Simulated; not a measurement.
# AlN (P6_3mc): In_Al, q = +1

Wanted: the geometry of In_Al at charge +1 in AlN (P6_3mc), and the states that it brings. We take a cell of 72 host atoms with 1 Al taken out and 1 In put in.

Program: an electronic-structure code. Level of theory: plane-wave PAW DFT, r2SCAN; relaxation and single points of a defect supercell at fixed charge in a uniform background. Results are calculated unless marked as measured.

### Step 1. The structure

The cell holds 72 atoms: 35 Al, 36 N and 1 In. Its edges and angles: a = 9.320 Å, b = 9.320 Å, c = 9.956 Å, α = 90.0°, β = 90.0°, γ = 120.0°. It derives from AlN (space group P6_3mc). Nearest the centre at fractional (0.444, 0.556, 0.500): In34 at 0.00 Å, N11 at 1.89 Å, N43 at 1.89 Å, N35 at 1.89 Å, N40 at 1.90 Å, Al9 at 3.07 Å, Al13 at 3.07 Å, Al41 at 3.07 Å. The cell carries charge +1.

Structure file:

```xyz
72
Lattice="9.3196 0.0000 0.0000 -4.6598 8.0710 0.0000 0.0000 0.0000 9.9565" Properties=species:S:1:pos:R:3 pbc="T T T"
Al    1.5533    0.8968    2.4852
Al    0.0000    1.7936    4.9743
N     1.5533    0.8968    4.3848
N     0.0000    1.7936    1.8957
Al    1.5533    0.8968    7.4634
Al    0.0000    1.7936    9.9525
N     1.5533    0.8968    9.3631
N     0.0000    1.7936    6.8739
Al    0.0000    3.5871    2.4852
Al   -1.5533    4.4839    4.9743
N     0.0000    3.5871    4.3848
N    -1.5533    4.4839    1.8957
Al    0.0000    3.5871    7.4634
Al   -1.5533    4.4839    9.9525
N     0.0000    3.5871    9.3631
N    -1.5533    4.4839    6.8739
Al   -1.5533    6.2774    2.4852
Al   -3.1065    7.1742    4.9743
N    -1.5533    6.2774    4.3848
N    -3.1065    7.1742    1.8957
Al   -1.5533    6.2774    7.4634
Al   -3.1065    7.1742    9.9525
N    -1.5533    6.2774    9.3631
N    -3.1065    7.1742    6.8739
Al    4.6598    0.8968    2.4852
Al    3.1065    1.7936    4.9743
N     4.6598    0.8968    4.3848
N     3.1065    1.7936    1.8957
Al    4.6598    0.8968    7.4634
Al    3.1065    1.7936    9.9525
N     4.6598    0.8968    9.3631
N     3.1065    1.7936    6.8739
Al    3.1065    3.5871    2.4852
In    1.5533    4.4839    4.9743
N     3.1065    3.5871    4.3848
N     1.5533    4.4839    1.8957
Al    3.1065    3.5871    7.4634
Al    1.5533    4.4839    9.9525
N     3.1065    3.5871    9.3631
N     1.5533    4.4839    6.8739
Al    1.5533    6.2774    2.4852
Al    0.0000    7.1742    4.9743
N     1.5533    6.2774    4.3848
N     0.0000    7.1742    1.8957
Al    1.5533    6.2774    7.4634
Al    0.0000    7.1742    9.9525
N     1.5533    6.2774    9.3631
N     0.0000    7.1742    6.8739
Al    7.7663    0.8968    2.4852
Al    6.2130    1.7936    4.9743
N     7.7663    0.8968    4.3848
N     6.2130    1.7936    1.8957
Al    7.7663    0.8968    7.4634
Al    6.2130    1.7936    9.9525
N     7.7663    0.8968    9.3631
N     6.2130    1.7936    6.8739
Al    6.2130    3.5871    2.4852
Al    4.6598    4.4839    4.9743
N     6.2130    3.5871    4.3848
N     4.6598    4.4839    1.8957
Al    6.2130    3.5871    7.4634
Al    4.6598    4.4839    9.9525
N     6.2130    3.5871    9.3631
N     4.6598    4.4839    6.8739
Al    4.6598    6.2774    2.4852
Al    3.1065    7.1742    4.9743
N     4.6598    6.2774    4.3848
N     3.1065    7.1742    1.8957
Al    4.6598    6.2774    7.4634
Al    3.1065    7.1742    9.9525
N     4.6598    6.2774    9.3631
N     3.1065    7.1742    6.8739
```

The host's dielectric constants go in as inputs: (4.49, 4.49, 4.72) for the electrons alone, (8.15, 8.15, 9.65) with the ions, computed on the host (DFPT, PBEsol, on the r2SCAN cell), and a cell off the functional's own equilibrium shifts the ionic part.

The cell's shortest repeat is 9.3 Å.

Spin is on, and the cell's moment is fixed at 1 μB.

### Step 2. Relaxing the atoms, r2SCAN

Each atom starts 0.05 Å or so off its site in a random direction: a symmetric start keeps its symmetry, and would miss off-centre moves and Jahn–Teller distortions. Forces are taken at one point at (¼, ¼, ¼). The cell holds 1 electron fewer than the neutral one, with a uniform background that keeps it neutral on the whole. The electron count is odd, so at least one spin is unpaired; this run locks the moment at 1 μB.

Contents of qp1_M1.relax/input.yaml:

```yaml
crystal:
  lattice:
    - [9.31956554, 9.0e-08, 0.0]
    - [-4.65978284, 8.07098046, 0.0]
    - [0.0, 0.0, 9.95647772]
  atoms:
    - { symbol: Al, position: [0.22222222, 0.11111111, 0.24960167] }
    - { symbol: Al, position: [0.11111111, 0.22222222, 0.49960167] }
    - { symbol: "N", position: [0.22222222, 0.11111111, 0.44039833] }
    - { symbol: "N", position: [0.11111111, 0.22222222, 0.19039833] }
    - { symbol: Al, position: [0.22222222, 0.11111111, 0.74960167] }
    - { symbol: Al, position: [0.11111111, 0.22222222, 0.99960167] }
    - { symbol: "N", position: [0.22222222, 0.11111111, 0.94039833] }
    - { symbol: "N", position: [0.11111111, 0.22222222, 0.69039833] }
    - { symbol: Al, position: [0.22222222, 0.44444444, 0.24960167] }
    - { symbol: Al, position: [0.11111111, 0.55555556, 0.49960167] }
    - { symbol: "N", position: [0.22222222, 0.44444444, 0.44039833] }
    - { symbol: "N", position: [0.11111111, 0.55555556, 0.19039833] }
    - { symbol: Al, position: [0.22222222, 0.44444444, 0.74960167] }
    - { symbol: Al, position: [0.11111111, 0.55555556, 0.99960167] }
    - { symbol: "N", position: [0.22222222, 0.44444444, 0.94039833] }
    - { symbol: "N", position: [0.11111111, 0.55555556, 0.69039833] }
    - { symbol: Al, position: [0.22222222, 0.77777778, 0.24960167] }
    - { symbol: Al, position: [0.11111111, 0.88888889, 0.49960167] }
    - { symbol: "N", position: [0.22222222, 0.77777778, 0.44039833] }
    - { symbol: "N", position: [0.11111111, 0.88888889, 0.19039833] }
    - { symbol: Al, position: [0.22222222, 0.77777778, 0.74960167] }
    - { symbol: Al, position: [0.11111111, 0.88888889, 0.99960167] }
    - { symbol: "N", position: [0.22222222, 0.77777778, 0.94039833] }
    - { symbol: "N", position: [0.11111111, 0.88888889, 0.69039833] }
    - { symbol: Al, position: [0.55555556, 0.11111111, 0.24960167] }
    - { symbol: Al, position: [0.44444444, 0.22222222, 0.49960167] }
    - { symbol: "N", position: [0.55555556, 0.11111111, 0.44039833] }
    - { symbol: "N", position: [0.44444444, 0.22222222, 0.19039833] }
    - { symbol: Al, position: [0.55555556, 0.11111111, 0.74960167] }
    - { symbol: Al, position: [0.44444444, 0.22222222, 0.99960167] }
    - { symbol: "N", position: [0.55555556, 0.11111111, 0.94039833] }
    - { symbol: "N", position: [0.44444444, 0.22222222, 0.69039833] }
    - { symbol: Al, position: [0.55555556, 0.44444444, 0.24960167] }
    - { symbol: In, position: [0.44444444, 0.55555556, 0.49960167] }
    - { symbol: "N", position: [0.55555556, 0.44444444, 0.44039833] }
    - { symbol: "N", position: [0.44444444, 0.55555556, 0.19039833] }
    - { symbol: Al, position: [0.55555556, 0.44444444, 0.74960167] }
    - { symbol: Al, position: [0.44444444, 0.55555556, 0.99960167] }
    - { symbol: "N", position: [0.55555556, 0.44444444, 0.94039833] }
    - { symbol: "N", position: [0.44444444, 0.55555556, 0.69039833] }
    - { symbol: Al, position: [0.55555556, 0.77777778, 0.24960167] }
    - { symbol: Al, position: [0.44444444, 0.88888889, 0.49960167] }
    - { symbol: "N", position: [0.55555556, 0.77777778, 0.44039833] }
    - { symbol: "N", position: [0.44444444, 0.88888889, 0.19039833] }
    - { symbol: Al, position: [0.55555556, 0.77777778, 0.74960167] }
    - { symbol: Al, position: [0.44444444, 0.88888889, 0.99960167] }
    - { symbol: "N", position: [0.55555556, 0.77777778, 0.94039833] }
    - { symbol: "N", position: [0.44444444, 0.88888889, 0.69039833] }
    - { symbol: Al, position: [0.88888889, 0.11111111, 0.24960167] }
    - { symbol: Al, position: [0.77777778, 0.22222222, 0.49960167] }
    - { symbol: "N", position: [0.88888889, 0.11111111, 0.44039833] }
    - { symbol: "N", position: [0.77777778, 0.22222222, 0.19039833] }
    - { symbol: Al, position: [0.88888889, 0.11111111, 0.74960167] }
    - { symbol: Al, position: [0.77777778, 0.22222222, 0.99960167] }
    - { symbol: "N", position: [0.88888889, 0.11111111, 0.94039833] }
    - { symbol: "N", position: [0.77777778, 0.22222222, 0.69039833] }
    - { symbol: Al, position: [0.88888889, 0.44444444, 0.24960167] }
    - { symbol: Al, position: [0.77777778, 0.55555556, 0.49960167] }
    - { symbol: "N", position: [0.88888889, 0.44444444, 0.44039833] }
    - { symbol: "N", position: [0.77777778, 0.55555556, 0.19039833] }
    - { symbol: Al, position: [0.88888889, 0.44444444, 0.74960167] }
    - { symbol: Al, position: [0.77777778, 0.55555556, 0.99960167] }
    - { symbol: "N", position: [0.88888889, 0.44444444, 0.94039833] }
    - { symbol: "N", position: [0.77777778, 0.55555556, 0.69039833] }
    - { symbol: Al, position: [0.88888889, 0.77777778, 0.24960167] }
    - { symbol: Al, position: [0.77777778, 0.88888889, 0.49960167] }
    - { symbol: "N", position: [0.88888889, 0.77777778, 0.44039833] }
    - { symbol: "N", position: [0.77777778, 0.88888889, 0.19039833] }
    - { symbol: Al, position: [0.88888889, 0.77777778, 0.74960167] }
    - { symbol: Al, position: [0.77777778, 0.88888889, 0.99960167] }
    - { symbol: "N", position: [0.88888889, 0.77777778, 0.94039833] }
    - { symbol: "N", position: [0.77777778, 0.88888889, 0.69039833] }
  host:
    repeats: [3, 3, 2]
    atoms:
      - { symbol: Al, position: [0.66666667, 0.33333333, 0.49920333] }
      - { symbol: Al, position: [0.33333333, 0.66666667, 0.99920333] }
      - { symbol: "N", position: [0.66666667, 0.33333333, 0.88079667] }
      - { symbol: "N", position: [0.33333333, 0.66666667, 0.38079667] }
total_charge: 1
basis:
  ecutwfc: 500
  xc_grid: 2
hamiltonian:
  xc: r2scan
  pseudopotentials: { kind: paw, paw: { folder: soft_1 } }
kpoints:
  mp_grid: { grid: [1, 1, 1], shift: [0.25, 0.25, 0.25] }
magnetization:
  spin_polarized: true
  initial_magnetization: 1
  spin_locking: { lock_magnetization: hard }
scf:
  occupations: { method: fixed }
  max_iter: 60
output:
  forces: true
  charged_corrections:
    epsilon: [4.49, 4.49, 4.72]
    static_epsilon: [8.15, 8.15, 9.65]
    defect_position: [0.444444, 0.555556, 0.499602]
relax:
  f_tol: 0.02
  max_steps: 80
  random_displacement: { amplitude: 0.05, seed: 5756 }
checkpoint:
  write: "../qp1_M1.relax.run"
  compress: false
  write_wavefunctions: true
  write_every: 100000
```

Launch:

```
$ dft run input.yaml --threads 4 --pin off --max-ram 7536MiB --backend cpu --events-out ev --progress --plain --runs-dir out
```

Numbers of over 12 decimals in the logs are rounded to 6 here.

The log of the run:

```text
[... repeated set-up lines and file paths are left out, and long positions are rounded to six places ...]
Warning: This run holds its total moment fixed (magnetization.spin_locking.lock_magnetization: hard) and mixes its density by anderson or broyden (scf.mixing.algorithm, typed or taken by auto). [...]
Engine: dft, aarch64-unknown-linux-gnu
Pseudopotentials: kind: paw
Pseudopotential: Al, paw, valence charge 3, recommended cutoff 500 eV (meta_gga), soft_1/Al.paw
Pseudopotential: N, paw, valence charge 5, recommended cutoff 500 eV (meta_gga), soft_1/N.paw
Pseudopotential: In, paw, valence charge 13, recommended cutoff 500 eV (meta_gga), soft_1/In.paw
Functional definition: r2SCAN
  parameter k0 = 0.174
  parameter k1 = 0.065
  parameter a1 = 4.9479
  exchange = r2scan_x(k0 = k0, k1 = k1, a1 = a1)
  correlation = r2scan_c
Crystal: 72 atoms, lattice volume = 748.907 Å³
Basis set: ecut = 500 eV, 18913 PW (Γ), exchange–correlation on 144×144×150 points (8 copies of the dense FFT grid, shifted against one another)
Bands: 221, of which v1, the nominal top of the filled ones, is band 149 counted from 1 (148 counted from 0)
Symmetry: 1 space group operations
k-points: 1
Non-local potential: Al, projectors of the file, l = 0: 2, l = 1: 2, l = 2: 1
Non-local potential: N, projectors of the file, l = 0: 2, l = 1: 2, l = 2: 1
Non-local potential: In, projectors of the file, l = 0: 2, l = 1: 2, l = 2: 2, l = 3: 1
PAW form: soft (Blöchl's): semilocal exchange-correlation on the pseudo side does not see the compensation charge
PAW frozen core: Al, regenerated for the run's functional (the file was generated under x = pbe(κ = 0.804, μ = 0.219515), c = pbe(β = 0.066725))
PAW frozen core: N, regenerated for the run's functional (the file was generated under x = pbe(κ = 0.804, μ = 0.219515), c = pbe(β = 0.066725))
PAW frozen core: In, regenerated for the run's functional (the file was generated under x = pbe(κ = 0.804, μ = 0.219515), c = pbe(β = 0.066725))
PAW one-centre angular grid: Al, 302 points (default); XC on 160 Gauss nodes
PAW one-centre angular grid: N, 302 points (default); XC on 160 Gauss nodes
PAW one-centre angular grid: In, 590 points (default); XC on 160 Gauss nodes
Initial density: superposition of atomic densities (chi_scale 0.1, normalization cell, long waves kept (reshape's long-wave potential 0.24 eV rms))
Starting moments: Σ|m| = 1 μB on 72 of 72 sites
Initial wavefunctions: pseudopotential atomic-orbital guess
Functional: x = r2scan, c = r2scan; τ floored in thin density (d = 2e-4 eV/Å³)
SCF iter   1: F=—  HF=-38536.357900 eV  |F-HF|=—  |Δ(HF+E_count)|=         —  Δρ=6.92e-2 (↑6.92e-2 ↓6.82e-2)  dr2=1.74e2  dr2_τ=4.94e0  dr2_m=6.91e-2  M=1.000 μB ∫|m|=1.004 μB  β_m=1.20  ethr=3.10e-3  ⟨swp⟩=5.0  Hψ=1516  notcnv=0  defer=132
preconditioner: auto → Resta (q_TF=auto, 2.339 Å⁻¹)  ε∞=3.3  [insulator: Δε(μ)=0.159 eV  Ē_g=15.531 eV  n_scr=162 (ndim 8)  ℏωp=23.4 eV  f_vac=0.000  ε∞_Penn≈3.3]
spin=Collinear: Resta preconditioning applied to the charge; magnetization (m = ρ↑ − ρ↓) channel mixes plain (no charge-response kernel on spin).
SCF iter   2: F=—  HF=-38501.016227 eV  |F-HF|=—  |Δ(HF+E_count)|=    3.53e1  Δρ=3.55e-2 (↑3.55e-2 ↓3.53e-2)  dr2=4.71e1  dr2_τ=3.88e-1  dr2_m=5.99e-3  M=1.000 μB ∫|m|=1.147 μB  β_m=1.20  ethr=3.10e-3  ⟨swp⟩=3.0  Hψ=769  notcnv=0  defer=139  κ⁻¹=1.0e0(r=1)
SCF iter   3: F=—  HF=-38496.174782 eV  |F-HF|=—  |Δ(HF+E_count)|=    4.84e0  Δρ=1.82e-2 (↑1.76e-2 ↓1.82e-2)  dr2=6.12e0  dr2_τ=6.48e-2  dr2_m=3.67e-2  M=1.000 μB ∫|m|=1.218 μB  β_m=1.20  ethr=3.10e-3  ⟨swp⟩=3.0  Hψ=849  notcnv=0  defer=138  κ⁻¹=6.4e-2(r=2)
SCF iter   4: F=—  HF=-38496.731737 eV  |F-HF|=—  |Δ(HF+E_count)|=   5.57e-1  Δρ=1.23e-2 (↑1.23e-2 ↓1.22e-2)  dr2=2.34e0  dr2_τ=3.31e-2  dr2_m=1.53e-3  M=1.000 μB ∫|m|=1.184 μB  β_m=1.20  ethr=2.06e-3  ⟨swp⟩=2.5  Hψ=514  notcnv=0  defer=138  κ⁻¹=7.7e-3(r=3)
SCF iter   5: F=—  HF=-38496.964235 eV  |F-HF|=—  |Δ(HF+E_count)|=   2.32e-1  Δρ=7.39e-3 (↑2.62e-3 ↓7.39e-3)  dr2=8.83e-1  dr2_τ=1.39e-2  dr2_m=8.02e-2  M=1.000 μB ∫|m|=1.250 μB  β_m=1.20  ethr=7.89e-4  ⟨swp⟩=3.5  Hψ=576  notcnv=0  defer=140  κ⁻¹=1.8e-3(r=4)
SCF iter   6: F=—  HF=-38496.948082 eV  |F-HF|=—  |Δ(HF+E_count)|=   1.62e-2  Δρ=5.27e-3 (↑2.41e-3 ↓5.27e-3)  dr2=5.17e-1  dr2_τ=5.83e-3  dr2_m=3.04e-2  M=1.000 μB ∫|m|=1.205 μB  β_m=1.20  ethr=2.97e-4  ⟨swp⟩=1.5  Hψ=308  notcnv=0  defer=139  κ⁻¹=3.8e-4(r=5)
SCF iter   7: F=—  HF=-38496.938874 eV  |F-HF|=—  |Δ(HF+E_count)|=   9.21e-3  Δρ=1.88e-3 (↑8.22e-4 ↓1.88e-3)  dr2=5.87e-2  dr2_τ=9.43e-4  dr2_m=5.53e-3  M=1.000 μB ∫|m|=1.176 μB  β_m=1.20  ethr=1.74e-4  ⟨swp⟩=3.5  Hψ=645  notcnv=0  defer=141  κ⁻¹=1.8e-5(r=6)
SCF iter   8: F=—  HF=-38496.937553 eV  |F-HF|=—  |Δ(HF+E_count)|=   1.32e-3  Δρ=6.48e-4 (↑5.82e-4 ↓6.48e-4)  dr2=6.52e-3  dr2_τ=1.33e-4  dr2_m=2.29e-4  M=1.000 μB ∫|m|=1.170 μB  β_m=1.20  ethr=1.98e-5  ⟨swp⟩=3.0  Hψ=428  notcnv=0  defer=141  κ⁻¹=1.8e-5(r=7)
SCF iter   9: F=—  HF=-38496.937812 eV  |F-HF|=—  |Δ(HF+E_count)|=   2.59e-4  Δρ=5.29e-4 (↑3.74e-4 ↓5.29e-4)  dr2=4.10e-3  dr2_τ=6.60e-5  dr2_m=2.32e-4  M=1.000 μB ∫|m|=1.172 μB  β_m=1.20  ethr=2.20e-6  ⟨swp⟩=2.5  Hψ=593  notcnv=0  defer=141  κ⁻¹=9.7e-6(r=8)
[...]
relax step   6: F+E_penalty+E_count = -38501.19671015 eV  Δ(F+E_penalty+E_count) = -7.703e-5 eV  max|allowed force component| = 8.273e-3 eV/Å  Δτ_max = 0.0013 Å  (8 SCF iters, accepted)
NSCF: frozen V_eff on 1 k-points
the band table was solved once a step of the walk had ended and its energy, with any forces and stress, was formed, with the checks that follow a solve (2448 applications of the Hamiltonian). They found nothing against the state; [...]
iter 1 solved again at ethr=1.53e-12 eV; its pass at ethr=3.10e-3 eV (dr2=4.55e-9 eV) is discarded
SCF iter   1: F=—  HF=-38501.196710 eV  |F-HF|=—  |Δ(HF+E_count)|=         —  Δρ=4.96e-7 (↑4.91e-7 ↓4.96e-7)  dr2=4.56e-9  dr2_τ=6.09e-11  dr2_m=1.03e-10  M=1.000 μB ∫|m|=1.180 μB  β_m=1.20  ethr=1.53e-12  ⟨swp⟩=2.0  Hψ=1531  notcnv=0
SCF iter   2: F=-38501.196710 eV  HF=-38501.196710 eV  |F-HF|=1.32e-9  |Δ(HF+E_count)|=   1.06e-9  Δρ=3.53e-7 (↑3.47e-7 ↓3.53e-7)  dr2=2.25e-9  dr2_τ=2.31e-11  dr2_m=1.13e-11  M=1.000 μB ∫|m|=1.180 μB  ethr=1.53e-12  ⟨swp⟩=2.0  Hψ=741  notcnv=0
SCF 7 converged in 2 iterations: F = -38501.196710 eV  dr2 = 2.25e-9
NSCF: frozen V_eff on 1 k-points
the band table was solved once a step of the walk had ended and its energy, with any forces and stress, was formed, with the checks that follow a solve (1585 applications of the Hamiltonian). They found nothing against the state; [...]
SCF converged after 2 iterations
Stability not checked: this state was not tested for a lower state beside it, because the mixer in use, unlike msr1, does not test its closes by its own steps (another_mixer; see scf.mixing.algorithm and scf.lower_state_search)
Magnetization: 1.0000 μB (149.0000 up, 148.0000 down)
Absolute magnetization: 1.1840 μB (∫|ρ↑−ρ↓|, with the PAW one-centre terms)
Spin contamination: 0.0025 ħ² per cell (⟨S²⟩ above its minimum at these occupations)
Per-site moments (μB) at R_I (Å): [(0.000185039, 0.776524), (4.707248651957979e-5, 0.765497), (0.011510, 0.777846), [... 69 left out ...]
Free energy (F): -38501.196710 eV
Harris-Foulkes:  -38501.196710 eV  (|F-HF|=1.32e-9)
Internal energy: -38501.196710 eV  (E = F + TS)
E sigma→0 (E₀):  -38501.196710 eV
Fermi energy:    6.861946 (↑ 6.861946, ↓ 6.861035) eV
--- Per-component energies (eV) ---
  E_band       = 403.012253
  E_kinetic    = 5867.659813
  E_local      = -8956.236383  (includes V_loc(G=0)·N_el)
  E_nonlocal   = 1891.767000
  E_hartree    = 3418.752191
  E_xc         = -3554.587066
  E_vxc        = -4294.812104  (∫ρ·V_xc dr)
  E_paw        = -25542.700686  (= ΣΔE_a)
  E_vpaw       = -1173.640325  (= ΣTr[D̂ρ^β])
  E_aug_tail   = 0.000264  (compensation charges beyond the density's cutoff)
  E_vtau       = 230.769640  (kinetic-family band-sum trace: ∫τ·v_τ [+ j·A + Jᵃ·Aᵃ] dr)
  E_ewald      = -11623.649276
  E_core_change = -2.202567  (= ΣΔE_core)
  E_smearing   = -0.000000  (= −TS)
  E_closure    = 0.000000  (closes the sum)
  E_deformation_potential = 17.464263  (in the stress; not in F)
  Σ components = -38501.196710   (vs F -38501.196710, Δ=0.00e0)
--- Forces (eV/Å), atoms counted from 1 ---
  atom   1  Al     0.00113124    -0.00149150    -0.00039439
  atom   2  Al     0.00043448     0.00046527     0.00075412
  [... 6 atoms left out ...]
  atom   9  Al     0.00080250    -0.00004227    -0.00229525
  [... 1 atom left out ...]
  atom  11  N     -0.00122499    -0.00127195     0.00183246
  [... 1 atom left out ...]
  atom  13  Al    -0.00060527    -0.00032502    -0.00168484
  [... 20 atoms left out ...]
  atom  34  In    -0.00002564     0.00034739    -0.00870026
  atom  35  N     -0.00152573     0.00081949     0.00113332
  [... 1 atom left out ...]
  atom  37  Al     0.00053405    -0.00162303    -0.00180701
  [... 2 atoms left out ...]
  atom  40  N     -0.00071183    -0.00045559     0.00680869
  atom  41  Al     0.00087228     0.00184232    -0.00089154
  [... 1 atom left out ...]
  atom  43  N      0.00055915    -0.00058342     0.00072609
  [... 1 atom left out ...]
  atom  45  Al     0.00028754     0.00105233    -0.00201399
  [... 27 atoms left out ...]
  max |Σ_I F_I| component: 3.07e-2 eV/Å
--- Charged-cell corrections in eV (Makov–Payne, q = +1.000 e, ε = [8.150, 8.150, 9.650]) ---
  F (periodic)     = -38501.196710  (uncorrected; the corrections below are reported, never added to it)
  E_corr1          = +0.262777  (monopole, q²α_M/2ε̄L, of the cell on which ε is isotropic)
  F Makov-Payne    = -38500.933933  (F + E_corr1; no measured alignment; for a localised charge, not one spread in a band: unchecked)
  no potential alignment in this run, which stands beside a crystal: run the host's input off dft write-host-input, and read the two finished runs by dft place-levels (neither reads a slab, a wire or a sheet, whose cell leaves a vacuum)
--- Band table (eV) ---
  k-point 0 ↑: bands = ["-8.6151", "-8.3578", "-8.2736", "-8.1913", [... 213 left out ...] "18.0043", "18.1197", "18.1659", "18.1884"]
  k-point 0 ↓: bands = ["-8.5639", "-8.2822", "-8.2373", "-8.1364", [... 213 left out ...] "18.0167", "18.1346", "18.1804", "18.2081"]
--- Relaxed structure (6 steps of the walk, 6 accepted, 0 SCFs on fresh bases) ---
  F+E_penalty+E_count = -38501.19671015 eV   max|allowed force component| = 8.273e-3 eV/Å
  atoms:
    - { symbol: Al, position: [0.222329, 0.110570, 0.249193] }
    - { symbol: Al, position: [0.107446, 0.218122, 0.499517] }
    [... 6 atoms left out ...]
    - { symbol: Al, position: [0.218234, 0.441908, 0.245324] }
    [... 1 atom left out ...]
    - { symbol: N, position: [0.199965, 0.432821, 0.434271] }
    [... 1 atom left out ...]
    - { symbol: Al, position: [0.216950, 0.441369, 0.753867] }
    [... 20 atoms left out ...]
    - { symbol: In, position: [0.444380, 0.555916, 0.497502] }
    - { symbol: N, position: [0.566814, 0.433749, 0.434536] }
    [... 1 atom left out ...]
    - { symbol: Al, position: [0.558659, 0.441439, 0.754219] }
    [... 2 atoms left out ...]
    - { symbol: N, position: [0.445355, 0.555534, 0.712871] }
    - { symbol: Al, position: [0.557979, 0.781454, 0.244960] }
    [... 1 atom left out ...]
    - { symbol: N, position: [0.567827, 0.800946, 0.434427] }
    [... 1 atom left out ...]
    - { symbol: Al, position: [0.558973, 0.783230, 0.754544] }
    [... 27 atoms left out ...]
```

Elapsed: 3.1 min, on 4 threads of Arm Neoverse V2, shared host; peak memory 2.7 GiB.

[end of part 1 of 2]

[Logs are printed without paths, hosts, clocks, repeated set-up lines and the standing remarks that a program may print on its own settings, such as how far it seeks lower states.]

[Hosts, paths, dates, database ids (printed as entryN), source tags and the programs' standing remarks are cut or masked in the printed files.]

[A defect's name tells the site on which it was built; relaxed atoms can leave that site.]

[For some hosts the program warned that the k-mesh of the response run may be too coarse for force constants and the static dielectric constant; such warnings are not shown here.]
